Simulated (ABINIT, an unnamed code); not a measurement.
# CsHgF3 (Pm-3m): one GW calculation in two programs, part 3 of 3

Wanted: a cross-check of GW on CsHgF3 (Pm-3m) between programs and kinds of potentials.

ABINIT 10.8.3 and the unnamed code; LDA and many-body steps on it, plane waves. Known limits of the many-body steps: not at the basis limit; d shell near the gap, gap tends to lie low; no spin-orbit coupling; coarse k mesh.

So far. Step 6 (ABINIT, norm-conserving, contour deformation): Against G0W0 in ABINIT (2×2×2 mesh, 88 bands, screening to 114.3 eV, Godby-Needs plasmon pole), the gap moves by −0.132 eV. Step 7 (unnamed code, norm-conserving, Godby-Needs plasmon pole): Against G0W0 in ABINIT (2×2×2 mesh, 88 bands, screening to 114.3 eV, Godby-Needs plasmon pole), the gap moves by +0.058 eV.

## 8. The unnamed code, PAW, contour deformation

This step: G0W0 on LDA, plane waves, PAW.

File input.yaml:

```yaml
crystal:
  lattice:
    - [4.57, 0.0, 0.0]
    - [0.0, 4.57, 0.0]
    - [0.0, 0.0, 4.57]
  atoms:
    - { symbol: Cs, position: [0.0, 0.0, 0.0] }
    - { symbol: Hg, position: [0.5, 0.5, 0.5] }
    - { symbol: F, position: [0.0, 0.5, 0.5] }
    - { symbol: F, position: [0.5, 0.0, 0.5] }
    - { symbol: F, position: [0.5, 0.5, 0.0] }
kpoints:
  mp_grid: { grid: [2, 2, 2] }
hamiltonian:
  xc: lda
scf:
  occupations: { method: fixed }
gw:
  n_empty_bands: 63
  ecut_chi: 114.29
  qp_bands: [v2, c2]
  qp_kpoints: [[0.5, 0.5, 0.0], [0.0, 0.0, 0.0]]
  screening: { model: contour_deformation }
```

Run with:

```sh
$ dft run input.yaml --threads 4 --pin off --max-ram 7372MiB --backend cpu --events-out ev --progress --plain --runs-dir out
```

Numbers of over 12 decimals in the logs are rounded to 6 here.

What it wrote:

```text
[...]
Crystal: 5 atoms, lattice volume = 95.444 Å³
Basis set: ecut = 420 eV, 1863 PW (Γ)
Bands: 30, of which v1, the nominal top of the filled ones, is band 25 counted from 1 (24 counted from 0)
Symmetry: 48 space group operations
[...]
k-points: 4 of 8
[...]
SCF iter   1: F=—  HF=-21410.291386 eV  |F-HF|=—  |Δ(HF+E_count)|=         —  Δρ=1.72e-2  dr2=2.06e-1  ethr=1.77e-3  ⟨swp⟩=4.2  Hψ=426  notcnv=0  defer=8
[...]
SCF iter   7: F=-21410.233482 eV  HF=-21410.233482 eV  |F-HF|=9.52e-9  |Δ(HF+E_count)|=   2.68e-8  Δρ=5.28e-6  dr2=2.29e-8  ethr=2.00e-10  ⟨swp⟩=8.8  Hψ=494  notcnv=0
SCF 1 converged in 7 iterations: F = -21410.233482 eV  dr2 = 2.29e-8
[...]
NSCF: frozen V_eff on 4 k-points
G₀W₀ screening: q 1/4
[... further progress lines ...]
SCF converged after 7 iterations
Free energy (F): -21410.233482 eV
[...]
Internal energy: -21410.233482 eV  (E = F + TS)
E sigma→0 (E₀):  -21410.233482 eV
Fermi energy:    5.295291 eV
[...]
--- Band table (eV) ---
  k-point 0: bands = [... 21 lower, 2.8807, 3.1594, 3.1594, 3.1594, 5.7445, 11.7269, 11.7269, 12.9258, ... 1 higher]
  k-point 1: bands = [... 21 lower, 2.8404, 3.2477, 3.3974, 3.3974, 8.4104, 11.3912, 12.4917, 13.6842, ... 1 higher]
  k-point 2: bands = [... 21 lower, 3.2408, 3.2503, 3.2503, 5.2951, 9.4082, 13.0547, 13.3697, 13.3697, ... 1 higher]
  k-point 3: bands = [... 21 lower, 3.6098, 3.6098, 5.2953, 5.2953, 10.6992, 11.2021, 11.2021, 11.2021, ... 1 higher]
--- G₀W₀: contour deformation, 8 samples at zero and on the imaginary axis and 2 off it, 8 q-points, 63 empty bands' worth ---
[...]
`?` marks the rows in doubt; gw_qp.tsv's column doubts and the gw_qp event give each row's grounds
[...]
0    24      3.1594   -30.6858     6.7210   -23.2301  0.6874     2.4019     2.4246  root
     0    25      3.1594   -30.6858     6.7210   -23.2301  0.6874     2.4019     2.4246  root
     0    26      5.7445   -10.7797    -3.4979   -15.8276  0.7882     7.3817     7.2945  root
     0    27     11.7269    -4.3762    -3.5499    -9.2888  0.8217    13.1527    13.0896  root
     2    24      3.2503   -32.2130     6.8394   -24.6067  0.6828     2.4537     2.4834  root
     2    25      5.2951   -34.3881     5.1971   -28.8516  0.7164     4.9519     4.9558  root
     2    26      9.4082   -15.8773    -3.4616   -20.9417  0.7018    11.1173    11.0109  root ?
     2    27     13.0547    -7.1660    -3.4934   -12.2402  0.8026    14.7333    14.6355  root
```

Run time: 2.6 s. Hardware: 4 threads of Arm Neoverse V1, shared host; peak memory 0.39 GiB.

Numbers from this step:

| Item | Value |
| --- | --- |
| G0W0 gap on the points computed | 2.339 eV |
| starting gap on the mesh | 0.4494 eV |
| Z at the valence top | 0.7164 |
| Z at the conduction bottom | 0.7882 |
| k of the valence top | 0, -0.5, -0.5 |
| k of the conduction bottom | 0, 0, 0 |
| gap by the linearised equation | 2.430 eV |

Against G0W0 in ABINIT (2×2×2 mesh, 88 bands, screening to 114.3 eV, contour deformation), the gap moves by +0.099 eV.

## 9. The unnamed code, norm-conserving, contour deformation

This step: G0W0 on LDA, plane waves, norm-conserving pseudopotentials.

input.yaml: that of step 8 with these lines changed.

```diff
@@ -15,2 +15,3 @@
   xc: lda
+  pseudopotentials: { kind: nc, accuracy: standard }
 scf:
@@ -23 +24,4 @@
   screening: { model: contour_deformation }
+  pair_densities: pseudo
+basis:
+  ecutwfc: 979.61
```

What it wrote:

```text
[...]
Crystal: 5 atoms, lattice volume = 95.444 Å³
Basis set: ecut = 979.61 eV, 6667 PW (Γ)
Bands: 30, of which v1, the nominal top of the filled ones, is band 25 counted from 1 (24 counted from 0)
Symmetry: 48 space group operations
[...]
k-points: 4 of 8
[...]
0    26      5.7565    -9.0389    -3.4020   -13.7600  0.7875     7.1315     7.0757  root
     0    27     11.7714    -3.5780    -3.5459    -8.3367  0.8200    13.0307    12.9841  root
     2    24      3.2824   -29.9812     6.8417   -22.1795  0.6842     2.2739     2.3224  root
     2    25      5.3037   -30.4470     5.2259   -24.7032  0.7177     4.7761     4.7858  root
     2    26      9.4088   -13.8901    -3.3038   -18.5806  0.6958    10.8186    10.7956  root
     2    27     13.0951    -5.9085    -3.4793   -10.7711  0.8021    14.5470    14.4785  root
[key lines of the parts left out:]
SCF converged after 9 iterations
Free energy (F): -7183.797132 eV
Fermi energy:    5.303682 eV
```

The job ended after 4.2 s (4 threads; peak memory 0.56 GiB; 15 s of CPU time).

Numbers from this step:

```
G0W0 gap on the points computed : 2.290 eV
starting gap on the mesh        : 0.4529 eV
k of the valence top            : 0, -0.5, -0.5
k of the conduction bottom      : 0, 0, 0
gap by the linearised equation  : 2.355 eV
```

Against G0W0 in ABINIT (2×2×2 mesh, 88 bands, screening to 114.3 eV, contour deformation), the gap moves by +0.050 eV.

## 10. The runs together

Times are wall times on the hardware named with each run, good to a factor of about two. A run's time includes the screening step that it read.

```tsv
run	mesh	bands	screening cutoff (eV)	DFT gap (eV)	gap on the mesh (eV)	direct (eV)	ε∞ used	time
ABINIT, norm-conserving, Godby-Needs plasmon pole	2×2×2	88	114.3	0.445	2.372	5.122	3.36	-
ABINIT, norm-conserving, contour deformation	2×2×2	88	114.3	0.445	2.240	4.897	3.41	-
unnamed code, norm-conserving, Godby-Needs plasmon pole	2×2×2	88	114.29	0.453	2.430	-	3.38	3.9 s
unnamed code, PAW, contour deformation	2×2×2	88	114.29	0.449	2.339	-	3.38	2.6 s
unnamed code, norm-conserving, contour deformation	2×2×2	88	114.29	0.453	2.290	-	3.38	4.2 s
```

## 11. Outcome

| Quantity | Value |
| --- | --- |
| ABINIT, norm-conserving, Godby-Needs plasmon pole | 2.372 eV |
| ABINIT, norm-conserving, contour deformation | 2.240 eV |
| unnamed code, norm-conserving, Godby-Needs plasmon pole | 2.430 eV |
| unnamed code, PAW, contour deformation | 2.339 eV |
| unnamed code, norm-conserving, contour deformation | 2.290 eV |
| known limits | not at the basis limit; d shell near the gap, gap tends to lie low; no spin-orbit coupling; coarse k mesh |

In words: unnamed code, norm-conserving, Godby-Needs plasmon pole lies +0.058 eV from ABINIT, norm-conserving, Godby-Needs plasmon pole; the starts differ by +0.008 eV and the shifts by +0.051 eV. The unnamed code solves the quasiparticle equation for its root while ABINIT linearises it; linearised, the unnamed code gives 2.441 eV, +0.069 eV from ABINIT. The unnamed code, PAW, contour deformation lies +0.099 eV from ABINIT, norm-conserving, contour deformation; the starts differ by +0.004 eV and the shifts by +0.095 eV. The unnamed code solves the quasiparticle equation for its root while ABINIT linearises it; linearised, the unnamed code gives 2.430 eV, +0.190 eV from ABINIT. The unnamed code, norm-conserving, contour deformation lies +0.050 eV from ABINIT, norm-conserving, contour deformation; the starts differ by +0.008 eV and the shifts by +0.042 eV. The unnamed code solves the quasiparticle equation for its root while ABINIT linearises it; linearised, the unnamed code gives 2.355 eV, +0.115 eV from ABINIT. Rows with PAW differ in potentials and in the treatment of core-valence exchange; only pairs with norm-conserving files and the same frequency model test the programs themselves. The unnamed code builds its density on the GW mesh itself and its time holds the whole chain; ABINIT read a density from a denser mesh. Bands and cutoff are finite, so the gap is not at the basis limit. The miss can reach some tenths of an eV and take either sign; the mesh is an error of its own. In the G0W0 runs levels were corrected at 2 k points alone, so a gap called «on the mesh» is the least over those, and an edge elsewhere would be missed. The 2×2×2 mesh is coarse for this cell (its supercell is 9 Å along the shortest edge). The RPA ε∞ on it, from the LDA start, is 3.38; such meshes misread the long-range screening, most where the gap is narrow. This is the ideal cubic cell; many perovskites, halides above all, are cubic only on average, and local tilts or off-centring can widen the gap. A d shell, filled or nearly so, lies near the gap. One-shot GW converges very slowly in bands there, not always from below, and on a semilocal start the gap tends to come out low; starts rich in exact exchange can overshoot instead. The many-body steps are scalar-relativistic: spin-orbit coupling is not in them.

[Paths, hosts, dates, memory and timing lines, banners, echoed tables and standing remarks are left out of the program output.]

[Logs are printed without paths, hosts, clocks, repeated set-up lines and the standing remarks that a program may print on its own settings, such as how far it seeks lower states.]

[Runs of the session that timed out or met a known fault of the program may be left out.]

[Hosts, paths, dates, database ids (printed as entryN), source tags and the programs' standing remarks are cut or masked in the printed files.]

[G0W0 gaps are taken among the corrected bands and points alone; a level outside them can change the order at an edge.]

[Where the unnamed code stands beside ABINIT at settings called matched, ABINIT's density can come from a denser mesh and the files from another edition; pairs whose starting gaps differed by over 0.03 eV were left out, so agreement reads better than it is.]
